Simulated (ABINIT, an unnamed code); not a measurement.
Rb2H6Pt (Fm-3m), treated twice.

Symmetry: Fm-3m, No. 225, cubic system. The conventional cell has a = 8.522 Å, b = 8.522 Å, c = 8.522 Å, α = 90.00°, β = 90.00°, γ = 90.00°. Rb has 12 H at 3.05 Å nearest. Nearest to H lie 1 Pt at 1.64 Å and 4 H at 2.32 Å and 4 Rb at 3.05 Å. Nearest to Pt lie 6 H at 1.64 Å. Farther neighbours are not listed.

```
Rb H Pt
1.0
     0.00000    4.26080    4.26080
     4.26080    0.00000    4.26080
     4.26080    4.26080    0.00000
Rb H Pt
2 6 1
Direct
  0.75000 0.75000 0.75000
  0.25000 0.25000 0.25000
  0.80731 0.80731 0.19269
  0.19269 0.80731 0.19269
  0.80731 0.19269 0.19269
  0.19269 0.19269 0.80731
  0.80731 0.19269 0.80731
  0.19269 0.80731 0.80731
  0.00000 0.00000 0.00000
```

The cell and positions are those that the Materials Project relaxed with its own functionals (PBE, PBE+U or r2SCAN), kept fixed. Spin-orbit coupling is left out unless a run names it.

The first (ABINIT, G0W0 on LDA, norm-conserving files, 2×2×2 mesh, 123 bands, screening to 114.3 eV, Godby-Needs plasmon pole) moved the gap on the mesh from 3.78 eV to 6.10 eV.

**Question.** What gap does the second give (unnamed code, G0W0 on LDA, norm-conserving files, 2×2×2 mesh, 123 bands, screening to 114.29 eV, contour deformation)?

6.15 eV, that is +0.05 eV from the first. These two treatments agree here; that need not hold for other pole counts or grids.

In the G0W0 run levels were corrected at 2 k points alone, so a gap called «on the mesh» is the least over those, and an edge elsewhere would be missed.

The 2×2×2 mesh is coarse for this cell (its supercell is 12 Å along the shortest edge). The RPA ε∞ on it, from the LDA start, is 2.82; such meshes misread the long-range screening, most where the gap is narrow.

Wall times in the study that this comes from, which may hold more runs than are used here (LDA, Rb2H6Pt, 9 atoms), on shared hosts:

| program | run | k-mesh | cutoff | bands | empty bands | screening cutoff | frequencies | hardware | wall time |
| --- | --- | --- | --- | --- | --- | --- | --- | --- | --- |
| unnamed code | G0W0 | 2×2×2 | 925.2 eV | – | 102 | 114.3 eV | contour deformation | 4 threads of Arm Neoverse V2 | 6.7 s |

Each time is that of one step. Some steps read the files of earlier runs, which need not all be listed here.

[Paths, hosts, dates, memory and timing lines, banners, echoed tables and standing remarks are left out of the program output.]

[Logs are printed without paths, hosts, clocks, repeated set-up lines and the standing remarks that a program may print on its own settings, such as how far it seeks lower states.]

[Runs of the session that timed out or met a known fault of the program may be left out.]

[Hosts, paths, dates, database ids (printed as entryN), source tags and the programs' standing remarks are cut or masked in the printed files.]

[G0W0 gaps are taken among the corrected bands and points alone; a level outside them can change the order at an edge.]

[Where the unnamed code stands beside ABINIT at settings called matched, ABINIT's density can come from a denser mesh and the files from another edition; pairs whose starting gaps differed by over 0.03 eV were left out, so agreement reads better than it is.]
